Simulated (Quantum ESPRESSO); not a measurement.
# Angle-resolved view of monolayer SnO, strain -4 %, part 3 of 5

How far below the vacuum do the levels of monolayer SnO, strain -4 % lie, and where along the normal do they sit? Spin–orbit coupling is left out of the bands unless a step names it.

Quantum ESPRESSO 7.5; DFT, PBEsol, plane waves, ultrasoft GBRV pseudopotentials, scalar-relativistic.

So far, gap on the k-mesh (eV): step 2 (relaxing the atoms) 2.48; step 3 (self-consistent run) 2.56.

## Step 5: Projected DOS and spectra

projwfc.x splits the states by atom and shell, which the spectra need, since each shell has its own cross section.

File projwfc.in:

```
&projwfc
  prefix = 'pes'
  outdir = './tmp'
  filpdos = 'pes'
  ngauss = 0
  degauss = 0.00882
  DeltaE = 0.05
  Emin = -29.87
  Emax = 12.13
/
```

Command:

```sh
> OMP_NUM_THREADS=1 mpirun -n 4 projwfc.x -in projwfc.in > projwfc.out
```

What it wrote:

```text
[banner, memory and clock lines left out]
Program PROJWFC v.7.5 starts

          URL

     ./tmp/pes.save/

     IMPORTANT: XC functional enforced from input :
     Exchange-correlation= PBESOL
                           (   1   4  10   8   0   0   0)
     Any further DFT definition will be discarded
     Please, verify this is what you really want

     negative rho (up, down):  2.325E-04 0.000E+00

     Gaussian broadening (read from input): ngauss,degauss=   0    0.008820

     Calling projwave ....
     one sub-group per band group will be used

     linear algebra parallelized on   4 procs

  Problem Sizes
  natomwfc =           26
  nx       =           13
  nbnd     =           28
  nkstot   =           34
  npwx     =         1717
  nkb      =           62

     Atomic states used for projection
     (read from pseudopotential files):

     state #   1: atom   1 (Sn ), wfc  1 (l=2 m= 1)
     state #   2: atom   1 (Sn ), wfc  1 (l=2 m= 2)
     state #   3: atom   1 (Sn ), wfc  1 (l=2 m= 3)
     state #   4: atom   1 (Sn ), wfc  1 (l=2 m= 4)
     state #   5: atom   1 (Sn ), wfc  1 (l=2 m= 5)
     state #   6: atom   1 (Sn ), wfc  2 (l=0 m= 1)
     state #   7: atom   1 (Sn ), wfc  3 (l=1 m= 1)
     state #   8: atom   1 (Sn ), wfc  3 (l=1 m= 2)
     state #   9: atom   1 (Sn ), wfc  3 (l=1 m= 3)
     state #  10: atom   2 (O  ), wfc  1 (l=0 m= 1)
     state #  11: atom   2 (O  ), wfc  2 (l=1 m= 1)
     state #  12: atom   2 (O  ), wfc  2 (l=1 m= 2)
     state #  13: atom   2 (O  ), wfc  2 (l=1 m= 3)
     state #  14: atom   3 (O  ), wfc  1 (l=0 m= 1)
     state #  15: atom   3 (O  ), wfc  2 (l=1 m= 1)
     state #  16: atom   3 (O  ), wfc  2 (l=1 m= 2)
     state #  17: atom   3 (O  ), wfc  2 (l=1 m= 3)
     state #  18: atom   4 (Sn ), wfc  1 (l=2 m= 1)
     state #  19: atom   4 (Sn ), wfc  1 (l=2 m= 2)
     state #  20: atom   4 (Sn ), wfc  1 (l=2 m= 3)
     state #  21: atom   4 (Sn ), wfc  1 (l=2 m= 4)
     state #  22: atom   4 (Sn ), wfc  1 (l=2 m= 5)
     state #  23: atom   4 (Sn ), wfc  2 (l=0 m= 1)
     state #  24: atom   4 (Sn ), wfc  3 (l=1 m= 1)
     state #  25: atom   4 (Sn ), wfc  3 (l=1 m= 2)
     state #  26: atom   4 (Sn ), wfc  3 (l=1 m= 3)

 k =   0.0000000000  0.0000000000  0.0000000000
==== e(   1) =   -21.89366 eV ====
     psi = 0.439*[#   4]+0.435*[#  21]+0.055*[#  10]+0.055*[#  14]+0.008*[#   5]
          +0.008*[#  22]
    |psi|^2 = 1.000
==== e(   2) =   -21.48477 eV ====
     psi = 0.488*[#  21]+0.484*[#   4]+0.009*[#   5]+0.009*[#  22]+0.005*[#  11]
          +0.005*[#  15]
    |psi|^2 = 1.000
==== e(   3) =   -21.44569 eV ====
     psi = 0.284*[#   3]+0.276*[#  20]+0.217*[#   2]+0.211*[#  19]+0.003*[#  12]
          +0.003*[#  16]+0.002*[#  13]+0.002*[#  17]
    |psi|^2 = 1.000
==== e(   4) =   -21.40251 eV ====
     psi = 0.502*[#   5]+0.450*[#  22]+0.011*[#  10]+0.011*[#  14]+0.009*[#   4]
          +0.008*[#  21]+0.002*[#   6]+0.002*[#  23]+0.002*[#  18]+0.001*[#   7]
          +0.001*[#  24]
    |psi|^2 = 1.000
==== e(   5) =   -21.37025 eV ====
     psi = 0.301*[#  22]+0.262*[#   5]+0.221*[#   1]+0.205*[#  18]+0.005*[#  21]
          +0.005*[#   4]
    |psi|^2 = 1.000
==== e(   6) =   -21.36553 eV ====
     psi = 0.290*[#   2]+0.270*[#  19]+0.222*[#   3]+0.207*[#  20]+0.003*[#  13]
          +0.003*[#  17]+0.002*[#  16]+0.002*[#  12]
    |psi|^2 = 1.000
==== e(   7) =   -21.32104 eV ====
     psi = 0.308*[#   1]+0.262*[#  18]+0.217*[#  22]+0.202*[#   5]+0.004*[#  21]
          +0.004*[#   4]+0.002*[#  11]+0.002*[#  15]
    |psi|^2 = 1.000
==== e(   8) =   -21.30427 eV ====
     psi = 0.292*[#  19]+0.272*[#   2]+0.223*[#  20]+0.208*[#   3]+0.002*[#  12]
          +0.001*[#  16]+0.001*[#  17]+0.001*[#  13]
    |psi|^2 = 1.000
==== e(   9) =   -21.29662 eV ====
     psi = 0.523*[#  18]+0.462*[#   1]+0.003*[#  10]+0.003*[#  14]+0.003*[#   5]
          +0.001*[#  22]+0.001*[#   6]+0.001*[#  23]
    |psi|^2 = 1.000
==== e(  10) =   -21.29504 eV ====
     psi = 0.287*[#  20]+0.279*[#   3]+0.219*[#  19]+0.213*[#   2]
    |psi|^2 = 1.000
==== e(  11) =   -20.52766 eV ====
     psi = 0.335*[#  10]+0.335*[#  14]+0.082*[#   6]+0.082*[#  23]+0.063*[#   7]
          +0.063*[#  24]+0.013*[#  22]+0.013*[#   5]+0.006*[#  18]+0.006*[#   1]

    |psi|^2 = 0.998
==== e(  12) =   -17.17470 eV ====
     psi = 0.443*[#  10]+0.443*[#  14]+0.054*[#  21]+0.054*[#   4]
    |psi|^2 = 0.997
==== e(  13) =    -8.93146 eV ====
     psi = 0.260*[#   6]+0.259*[#  23]+0.223*[#  11]+0.223*[#  15]+0.014*[#   7]
          +0.014*[#  24]+0.002*[#   1]+0.002*[#  18]
    |psi|^2 = 0.996
==== e(  14) =    -6.43980 eV ====
     psi = 0.235*[#  17]+0.234*[#  13]+0.179*[#  12]+0.179*[#  16]+0.045*[#   8]
          +0.045*[#  25]+0.034*[#   9]+0.034*[#  26]+0.003*[#   2]+0.003*[#  19]
          +0.002*[#   3]+0.002*[#  20]
    |psi|^2 = 0.996
==== e(  15) =    -6.00977 eV ====
     psi = 0.220*[#  12]+0.220*[#  16]+0.168*[#  13]+0.168*[#  17]+0.059*[#   9]
          +0.059*[#  26]+0.045*[#   8]+0.045*[#  25]+0.003*[#   3]+0.003*[#  20]
          +0.002*[#   2]+0.002*[#  19]
    |psi|^2 = 0.994
==== e(  16) =    -5.21081 eV ====
     psi = 0.395*[#   6]+0.395*[#  23]+0.058*[#   7]+0.058*[#  24]+0.042*[#  10]
          +0.042*[#  14]
    |psi|^2 = 0.990
[...]
psi = 0.261*[#  16]+0.261*[#  12]+0.199*[#  13]+0.199*[#  17]+0.019*[#   8]
          +0.019*[#  25]+0.015*[#   9]+0.015*[#  26]+0.001*[#   2]+0.001*[#  19]
          +0.001*[#   3]+0.001*[#  20]
[...]
psi = 0.487*[#  11]+0.487*[#  15]+0.005*[#   4]+0.005*[#  21]
[...]
psi = 0.271*[#  13]+0.271*[#  17]+0.207*[#  12]+0.207*[#  16]+0.010*[#   9]
          +0.010*[#  26]+0.007*[#   8]+0.007*[#  25]
[...]
+0.092*[#   6]
[...]
+0.015*[#  23]
[...]
+0.061*[#  15]
[...]
psi = 0.021*[#   7]+0.021*[#  24]+0.006*[#  10]+0.006*[#  14]
[...]
psi = 0.011*[#   7]+0.011*[#  24]
[...]
+0.008*[#  17]+0.006*[#  12]+0.007*[#  16]
[...]
+0.015*[#  16]+0.012*[#  13]+0.012*[#  17]
[...]
psi = 0.023*[#   7]+0.023*[#  24]+0.007*[#  10]+0.007*[#  14]
[...]
psi = 0.004*[#  11]+0.004*[#  15]+0.003*[#   6]+0.003*[#  23]
[...]
k =   0.0000000000  0.1261329261  0.0000000000
[...]
+0.025*[#  20]+0.007*[#   5]+0.007*[#  22]+0.001*[#   9]+0.001*[#  26]

[...]
+0.011*[#  14]+0.006*[#   5]+0.005*[#  22]+0.003*[#  11]+0.004*[#  15]
[...]
+0.005*[#   3]+0.005*[#  19]+0.004*[#  20]+0.002*[#  11]+0.002*[#  15]
          +0.001*[#  21]+0.001*[#   4]
[...]
+0.001*[#   4]
[...]
+0.012*[#   3]+0.006*[#  22]+0.004*[#   5]
[...]
+0.002*[#  17]+0.001*[#   4]+0.001*[#  21]
[...]
+0.007*[#  26]+0.005*[#   3]+0.005*[#  20]
[...]
+0.002*[#   1]+0.002*[#  18]
[...]
+0.003*[#  20]+0.002*[#   2]+0.002*[#  19]
[...]
+0.002*[#  20]
[...]
+0.002*[#  26]
[...]
+0.001*[#  21]
[...]
+0.007*[#   8]+0.007*[#  25]+0.003*[#   4]+0.003*[#  21]
[...]
+0.002*[#  15]
[...]
+0.099*[#   6]
[...]
+0.001*[#  12]+0.001*[#  16]
[...]
+0.007*[#   7]+0.007*[#  10]+0.007*[#  14]+0.007*[#  24]
[...]
+0.001*[#   8]+0.001*[#  25]
[...]
+0.001*[#   6]+0.001*[#  23]
[...]
+0.004*[#   8]+0.004*[#  25]+0.004*[#  14]+0.004*[#  10]
[...]
k =   0.0000000000  0.2522658523  0.0000000000
[...]
+0.003*[#  12]+0.003*[#  16]+0.002*[#  13]+0.002*[#  17]
[...]
+0.003*[#  14]+0.003*[#  10]
[...]
+0.001*[#  13]
[...]
+0.001*[#  17]
[...]
+0.001*[#  12]+0.001*[#  16]
[...]
+0.001*[#  11]+0.001*[#  15]
[...]
+0.003*[#  13]+0.003*[#  17]+0.001*[#   7]+0.001*[#  24]
[...]
+0.002*[#  10]+0.002*[#  14]+0.001*[#  12]+0.001*[#  16]
[...]
+0.002*[#   3]+0.002*[#  20]
[...]
+0.005*[#   8]+0.005*[#  25]+0.004*[#   7]+0.004*[#  24]
[...]
+0.004*[#   4]+0.004*[#  21]+0.003*[#   6]+0.003*[#  23]
[...]
+0.004*[#  13]+0.004*[#  17]+0.003*[#  24]+0.003*[#   7]
[...]
+0.004*[#  12]+0.004*[#  16]
[...]
+0.004*[#  26]+0.004*[#  25]+0.002*[#  12]+0.002*[#  16]
[...]
k =   0.0000000000  0.3783987784  0.0000000000
[...]
+0.002*[#  12]+0.002*[#  16]
[...]
+0.003*[#  11]+0.003*[#  15]+0.001*[#  10]+0.001*[#  14]
[...]
+0.001*[#  12]+0.001*[#  16]
[...]
+0.015*[#   4]+0.015*[#  21]+0.006*[#  13]+0.006*[#  17]
[...]
+0.005*[#   7]+0.005*[#  24]+0.005*[#  13]+0.005*[#  17]
[...]
+0.005*[#  12]+0.005*[#  16]+0.002*[#   8]+0.002*[#  25]
[...]
+0.012*[#  15]+0.012*[#  11]
[...]
k =   0.0000000000 -0.5045317045  0.0000000000
[...]
k =   0.1250000000 -0.0168671256  0.0000000000
[...]
k =   0.1250000000  0.1092658005  0.0000000000
[...]
psi = 0.287*[#  20]+0.279*[#   3]+0.219*[#  19]+0.213*[#   2]
[...]
k =   0.1250000000  0.2353987266  0.0000000000
[...]
k =   0.1250000000  0.3615316528  0.0000000000
[...]
k =   0.1250000000 -0.5213988302  0.0000000000
[...]
k =   0.1250000000 -0.3952659040  0.0000000000
[...]
k =   0.1250000000 -0.2691329779  0.0000000000
[...]
k =   0.1250000000 -0.1430000518  0.0000000000
[...]
+0.001*[#  26]+0.001*[#   8]+0.001*[#   9]
[...]
k =   0.2500000000 -0.0337342513  0.0000000000
[...]
[... cut ...]
#  13]+0.328*[#  17]+0.107*[#  12]+0.107*[#  16]+0.041*[#  11]
[...]
+0.126*[#   6]+0.007*[#  12]+0.007*[#  16]
[...]
k =   0.3750000000 -0.0506013769  0.0000000000
[...]
+0.001*[#  21]
[...]
+0.003*[#  21]
[...]
+0.003*[#  16]+0.002*[#   3]+0.002*[#  20]
[...]
k =   0.3750000000  0.0755315492  0.0000000000
[...]
+0.001*[#  26]
[...]
+0.006*[#  24]+0.002*[#   9]+0.002*[#  26]
[...]
+0.002*[#  15]+0.001*[#  16]
[...]
+0.002*[#  12]+0.002*[#  15]
[...]
+0.001*[#  17]
[...]
+0.001*[#  17]
[...]
+0.008*[#   8]+0.008*[#  25]+0.001*[#   9]+0.001*[#  26]
[...]
+0.004*[#   7]+0.004*[#  24]+0.004*[#   9]+0.004*[#  26]
[...]
+0.001*[#  23]
[...]
+0.003*[#  14]+0.002*[#   4]+0.002*[#  21]
[...]
+0.002*[#  24]+0.001*[#   6]+0.001*[#  23]
[...]
+0.019*[#   9]+0.019*[#  26]+0.016*[#  10]+0.016*[#  14]
[...]
+0.003*[#   9]+0.003*[#  26]+0.001*[#  11]+0.001*[#  15]
[...]
+0.001*[#  13]
[...]
+0.002*[#  13]+0.002*[#  17]
[...]
+0.005*[#  23]+0.004*[#   6]+0.003*[#   7]+0.003*[#  24]
[...]
+0.005*[#   9]+0.004*[#  26]+0.001*[#   8]+0.001*[#  25]
[...]
+0.018*[#  15]+0.018*[#  11]+0.009*[#  25]+0.009*[#   8]
[...]
+0.002*[#  12]+0.002*[#  16]
[...]
+0.003*[#  11]+0.003*[#  15]
    |psi|^2 = 0.212
==== e(  27) =     6.02985 eV ====
     psi = 0.134*[#  26]+0.132*[#   9]+0.114*[#  24]+0.113*[#   7]+0.029*[#  12]
[...]
+0.011*[#   8]+0.011*[#  25]+0.008*[#  17]+0.008*[#  13]+0.003*[#  10]
          +0.003*[#  14]
    |psi|^2 = 0.662
==== e(  28) =     6.14471 eV ====
     psi = 0.164*[#  26]+0.162*[#   9]+0.026*[#  17]+0.025*[#  13]+0.014*[#   8]
          +0.014*[#  25]+0.007*[#  11]+0.008*[#  15]+0.004*[#   6]+0.004*[#  23]
          +0.002*[#   7]+0.002*[#  24]
    |psi|^2 = 0.433

 k =   0.3750000000  0.2016644754  0.0000000000
==== e(   1) =   -21.87244 eV ====
     psi = 0.253*[#   2]+0.251*[#  19]+0.122*[#   3]+0.122*[#  20]+0.084*[#  14]
          +0.083*[#  10]+0.015*[#  21]+0.015*[#   4]+0.007*[#   8]+0.007*[#  25]
          +0.007*[#   5]+0.007*[#  22]+0.005*[#   7]+0.005*[#  24]+0.004*[#   9]
          +0.004*[#  26]+0.004*[#   6]+0.004*[#  23]
    |psi|^2 = 1.000
==== e(   2) =   -21.83465 eV ====
     psi = 0.167*[#   2]+0.168*[#  19]+0.135*[#   4]+0.134*[#  21]+0.130*[#   3]
          +0.128*[#  20]+0.057*[#  10]+0.057*[#  14]+0.004*[#   5]+0.004*[#  22]
          +0.003*[#   8]+0.003*[#   9]+0.003*[#  25]+0.003*[#  26]
    |psi|^2 = 1.000
==== e(   3) =   -21.42740 eV ====
     psi = 0.347*[#   5]+0.296*[#  22]+0.093*[#   3]+0.090*[#  20]+0.062*[#   4]
          +0.056*[#  21]+0.023*[#   1]+0.023*[#  18]+0.003*[#  13]+0.003*[#  17]
          +0.002*[#  19]+0.002*[#   2]
    |psi|^2 = 1.000
==== e(   4) =   -21.41729 eV ====
     psi = 0.295*[#   4]+0.245*[#  21]+0.088*[#   5]+0.081*[#   2]+0.079*[#  19]
          +0.061*[#  22]+0.047*[#   1]+0.044*[#  18]+0.028*[#   3]+0.024*[#  20]
          +0.003*[#  12]+0.003*[#  16]
    |psi|^2 = 1.000
==== e(   5) =   -21.40043 eV ====
     psi = 0.502*[#  22]+0.430*[#   5]+0.017*[#  21]+0.017*[#  19]+0.011*[#   2]
          +0.011*[#   4]+0.005*[#   3]+0.004*[#  20]
    |psi|^2 = 1.000
==== e(   6) =   -21.39246 eV ====
     psi = 0.482*[#  21]+0.432*[#   4]+0.022*[#   2]+0.017*[#  19]+0.010*[#  22]
          +0.010*[#   5]+0.008*[#  18]+0.007*[#   1]+0.004*[#  20]+0.003*[#   3]
          +0.002*[#  11]+0.002*[#
```

Wall time 1.2 s (4 MPI ranks of Arm Neoverse V2, shared host).

Numbers from this step:

| Property | Result |
| --- | --- |
| zero of energy | valence-band maximum |
| gap from the DOS mesh | 2.555 eV |
| share of occupied states in no projected shell | 0.0032 of the occupied states in the window |

The DOS has structure finer than the step of the table below, so its rows give means over 1 eV, whole bins alone (the curve runs from -21.1 to 6.42 eV). Peaks (eV: height): total -20.1: 55.4; O 2p -5.4: 2.05, -4.5: 2.00, -2.3: 2.26, -0.3: 2.63; Sn 5s -7.4: 1.32, -7.0: 0.750, -1.3: 0.759, -0.3: 1.16; Sn 5p -0.3: 1.49, 3.4: 2.10, 5.6: 2.82, 6.1: 2.5; O 2s -20.6: 1.54, -17.4: 1.53, -16.8: 1.53, -16.3: 1.22.

Table of DOS by E, zero at the valence-band maximum; means over each step; values in states/eV/cell:

| E (eV) | total | O 2p | Sn 5s | Sn 5p | O 2s | Sn 4d |
| --- | --- | --- | --- | --- | --- | --- |
| -20 | 17.2 | 0.0593 | 0.0148 | 0.0286 | 0.150 | 17.0 |
| -19 | 0.508 | 0.00338 | 0.0606 | 0.0649 | 0.303 | 0.0755 |
| -18 | 0.983 | 0.0109 | 0.0644 | 0.130 | 0.601 | 0.175 |
| -17 | 1.80 | 0.0135 | 0.0342 | 0.197 | 1.27 | 0.285 |
| -16 | 0.703 | 0.00244 | 0.00185 | 0.0289 | 0.580 | 0.0873 |
| -15 | 0 | 0 | 0 | 0 | 0 | 0 |
| -14 | 0 | 0 | 0 | 0 | 0 | 0 |
| -13 | 0 | 0 | 0 | 0 | 0 | 0 |
| -12 | 0 | 0 | 0 | 0 | 0 | 0 |
| -11 | 0 | 0 | 0 | 0 | 0 | 0 |
| -10 | 0 | 0 | 0 | 0 | 0 | 0 |
| -9 | 0.00616 | 0.00342 | 0.00225 | 4.6e-4 | 0 | 0 |
| -8 | 0.907 | 0.470 | 0.389 | 0.0347 | 0.00707 | 0.00292 |
| -7 | 1.56 | 0.816 | 0.673 | 0.0329 | 0.0319 | 0.00391 |
| -6 | 0.752 | 0.396 | 0.272 | 0.0340 | 0.0433 | 0.00223 |
| -5 | 2.63 | 1.73 | 0.281 | 0.517 | 0.0682 | 0.0159 |
| -4 | 2.23 | 1.52 | 0.223 | 0.403 | 0.0566 | 0.0115 |
| -3 | 1.62 | 1.34 | 0.0270 | 0.204 | 0.0242 | 0.0100 |
| -2 | 1.91 | 1.39 | 0.178 | 0.285 | 0.0245 | 0.00769 |
| -1 | 2.25 | 1.04 | 0.582 | 0.590 | 0.0152 | 0.00255 |
| 0 | 2.14 | 1.04 | 0.491 | 0.575 | 0.00205 | 0.00197 |
| 1 | 0 | 0 | 0 | 0 | 0 | 0 |
| 2 | 0.0541 | 0.00185 | 0.00271 | 0.0402 | 0.00419 | 0 |
| 3 | 2.20 | 0.271 | 0.0767 | 1.46 | 0.146 | 0.00229 |
| 4 | 1.65 | 0.210 | 0.149 | 0.957 | 0.0793 | 0.00133 |
| 5 | 2.19 | 0.290 | 0.0800 | 1.19 | 0.0606 | 0.00166 |

Simulated valence spectra by photon energy, shown to 13 eV, since a deeper line would dwarf them at some energies; the 100 % can be that line's tail at the edge; this run's widths, added to any smearing of the DOS itself: Gaussian 0.15 eV, Lorentzian 0.05 eV plus 0.03 an eV of depth. The intensity by binding energy, zero at the valence-band maximum; values in % of the maximum within 13 eV:

| binding energy (eV) | 21.2 eV | 150 eV | 1486.7 eV | 2984.3 eV | 9251.7 eV |
| --- | --- | --- | --- | --- | --- |
| -1 | 0.792 | 0.942 | 2.13 | 1.51 | 0.870 |
| 0 | 37.7 | 38.0 | 39.9 | 39.8 | 39.9 |
| 1 | 36.6 | 38.4 | 44.1 | 44.2 | 45.0 |
| 2 | 57.3 | 58.0 | 29.8 | 23.5 | 18.9 |
| 3 | 58.3 | 58.1 | 23.5 | 15.4 | 8.80 |
| 4 | 59.1 | 62.2 | 43.8 | 37.3 | 32.5 |
| 5 | 67.8 | 68.3 | 42.9 | 34.4 | 26.1 |
| 6 | 16.7 | 20.5 | 21.9 | 19.8 | 19.4 |
| 7 | 30.4 | 36.4 | 41.1 | 40.4 | 44.0 |
| 8 | 13.9 | 16.2 | 20.6 | 19.3 | 19.7 |
| 9 | 1.52 | 2.25 | 7.04 | 4.85 | 2.74 |
| 10 | 0.588 | 1.33 | 7.17 | 4.49 | 1.73 |
| 11 | 0.342 | 1.25 | 8.50 | 5.17 | 1.71 |
| 12 | - | 1.42 | 10.7 | 6.41 | 1.97 |

Maxima picked by a test of local sharpness, so broad peaks and shoulders can be missing; peaks within 0.45 eV of a curve's cut are left out. Valence peaks, by row, the first 40 of 55 rows:

| photon energy (eV) | binding energy (eV) | height (% of the maximum within 13 eV) | main shell | its share (%) |
| --- | --- | --- | --- | --- |
| 21.2 | 7.405 | 41.91 | O 2p | 98.7 |
| 21.2 | 6.255 | 21.61 | O 2p | 98.4 |
| 21.2 | 4.555 | 70.71 | O 2p | 94.66 |
| 21.2 | 3.705 | 63.24 | O 2p | 95.45 |
| 21.2 | 3.055 | 59.08 | O 2p | 96.94 |
| 21.2 | 2.255 | 75.23 | O 2p | 96.69 |
| 21.2 | 1.255 | 53.08 | O 2p | 90.01 |
| 21.2 | 0.3047 | 100 | O 2p | 89.74 |
| 150 | 20.15 | 302.4 | Sn 4d | 94.69 |
| 150 | 16.85 | 63.8 | O 2s | 86.34 |
| 150 | 7.405 | 48.65 | O 2p | 82.85 |
| 150 | 6.255 | 27.13 | O 2p | 76.35 |
| 150 | 4.555 | 74.28 | O 2p | 87.79 |
| 150 | 4.055 | 62.84 | O 2p | 87.1 |
| 150 | 3.755 | 63.27 | O 2p | 92.67 |
| 150 | 3.055 | 58.87 | O 2p | 94.78 |
| 150 | 2.255 | 75.32 | O 2p | 94.08 |
| 150 | 1.255 | 54.57 | O 2p | 85.29 |
| 150 | 0.3047 | 100 | O 2p | 87.43 |
| 1487 | 20.15 | 4583 | Sn 4d | 99.56 |
| 1487 | 17.4 | 216.3 | Sn 4d | 67.95 |
| 1487 | 7.405 | 55.66 | Sn 5s | 73.66 |
| 1487 | 6.255 | 30.66 | Sn 5s | 60.15 |
| 1487 | 5.355 | 46.33 | Sn 5s | 32.97 |
| 1487 | 4.555 | 51.52 | Sn 5s | 30.27 |
| 1487 | 4.105 | 46.13 | Sn 5s | 33.98 |
| 1487 | 3.105 | 24.12 | O 2p | 34.7 |
| 1487 | 2.255 | 35.4 | O 2p | 30.16 |
| 1487 | 1.905 | 31.56 | Sn 5s | 29.38 |
| 1487 | 1.255 | 56.19 | Sn 5s | 46.05 |
| 1487 | 0.3047 | 100 | Sn 5s | 47.17 |
| 2984 | 20.15 | 2693 | Sn 4d | 99.49 |
| 2984 | 17.35 | 133.1 | Sn 4d | 64.12 |
| 2984 | 7.405 | 56.45 | Sn 5s | 86.24 |
| 2984 | 6.255 | 28.91 | Sn 5s | 75.77 |
| 2984 | 5.355 | 39.49 | Sn 5s | 45.93 |
| 2984 | 4.555 | 43.37 | Sn 5s | 42.7 |
| 2984 | 4.105 | 39.85 | Sn 5s | 46.71 |
| 2984 | 3.105 | 15.95 | Sn 5p | 43.18 |
| 2984 | 2.305 | 27.15 | Sn 5s | 36.41 |

[end of part 3 of 5]

[Logs are printed without paths, hosts, clocks, repeated set-up lines and the standing remarks that a program may print on its own settings, such as how far it seeks lower states.]

[Hosts, paths, dates, database ids (printed as entryN), source tags and the programs' standing remarks are cut or masked in the printed files.]

[Maps of the electrostatic potential energy from the unnamed code leave out the sawtooth potential of an applied field or a dipole correction, so their vacuum need not be flat; work functions include it.]
